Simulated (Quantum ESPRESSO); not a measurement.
Records of electronic-structure calculations.

```json
{"subject": "NaI (Fm-3m): from the cell to the phonon bands", "lattice_ang": [[-3.1314, 0.0, 3.1314], [0.0, 3.1314, 3.1314], [-3.1314, 3.1314, 0.0]], "atoms": [["Na", 0.0, 0.0, 0.0], ["I", 0.5, 0.5, 0.5]], "method": "DFT LDA, scalar-relativistic, plane waves, PseudoDojo norm-conserving pseudopotentials", "program": "Quantum ESPRESSO 7.5", "settings_of_one_run": "cutoff 97 Ry, 8×8×8 k-mesh, fixed occupations, response threshold 1.00e-18, field response on, 4×4×4 q-mesh", "notes": "These are harmonic frequencies at zero temperature: anharmonic shifts and linewidths and thermal expansion are left out. Spin-orbit coupling is left out, which can matter for the heavy elements here.", "results": {"space_group_after_relaxation": "Fm-3m", "volume_per_atom": "30.7 Å³", "gap_on_the_k_mesh": "3.61 eV", "highest_optical_zone_centre_mode_no_lo_to_term": "130.2 cm⁻¹", "highest_mode_moved_by_the_lo_to_term": "180.0 cm⁻¹", "mean_high_frequency_dielectric_constant": "3.64", "largest_born_charge_in_size_third_of_the_trace": "1.17 e", "mean_static_dielectric_constant": "6.96", "q_mesh": "4×4×4", "lowest_mode_on_the_q_mesh_acoustic_ones_at_the_zone_centre_apart": "29.4 cm⁻¹", "zero_point_energy_per_atom": "18.0 meV", "heat_capacity_at_300_k": "24.4 J/(mol atoms K)", "vibrational_entropy_at_300_k": "47.5 J/(mol atoms K)", "imaginary_modes_on_the_q_mesh": "none"}}
```

Wall times in the study that this comes from, which may hold more runs than are used here (LDA, NaI, 2 atoms), on shared hosts:

| program | run | k-mesh | cutoff | q-mesh | hardware | runs | wall time |
| --- | --- | --- | --- | --- | --- | --- | --- |
| Quantum ESPRESSO's pw.x | SCF | 6×6×6 | 97 Ry | – | 4 MPI ranks of Intel Xeon at 2.70GHz | 1 | 6.9 s |
| Quantum ESPRESSO's pw.x | cell relaxation | 6×6×6 | 116 Ry | – | 4 MPI ranks of Intel Xeon at 2.70GHz | 1 | 55 s |
| Quantum ESPRESSO's pw.x | SCF | 8×8×8 | 97 Ry | – | 4 MPI ranks of Intel Xeon at 2.70GHz | 3 | 12 to 22 s each |
| Quantum ESPRESSO's ph.x | phonons by linear response | 8×8×8 | 97 Ry | 4×4×4 | 4 MPI ranks of Intel Xeon at 2.70GHz | 1 | 82 min |
| Quantum ESPRESSO's q2r.x | real-space force constants | 8×8×8 | 97 Ry | 4×4×4 | 1 thread of Intel Xeon at 2.70GHz | 1 | 0.85 s |
| Quantum ESPRESSO's matdyn.x | phonon dispersion | 8×8×8 | 97 Ry | 4×4×4 | 1 thread of Intel Xeon at 2.70GHz | 3 | 0.77 to 0.81 s each |
| Quantum ESPRESSO's matdyn.x | phonon density of states | 8×8×8 | 97 Ry | 4×4×4 | 1 thread of Intel Xeon at 2.70GHz | 1 | 4.1 s |
| Quantum ESPRESSO's dynmat.x | zone-centre modes, IR and Raman | 8×8×8 | 97 Ry | – | 1 thread of Intel Xeon at 2.70GHz | 3 | 0.72 to 0.73 s each |
| Quantum ESPRESSO's dynmat.x | zone-centre modes, IR and Raman (altered settings) | 8×8×8 | 97 Ry | – | 1 thread of Intel Xeon at 2.70GHz | 1 | 0.71 s |
| Quantum ESPRESSO's ph.x | phonons by linear response | 8×8×8 | 97 Ry | – | 4 MPI ranks of Intel Xeon at 2.70GHz | 2 | 5.1 min each |

Each time is that of one step. Some steps read the files of earlier runs, which need not all be listed here.

[Host names and launcher messages were left out of these logs when they were recorded.]

[Logs are printed without paths, hosts, clocks, repeated set-up lines and the standing remarks that a program may print on its own settings, such as how far it seeks lower states.]

[Hosts, paths, dates, database ids (printed as entryN), source tags and the programs' standing remarks are cut or masked in the printed files.]
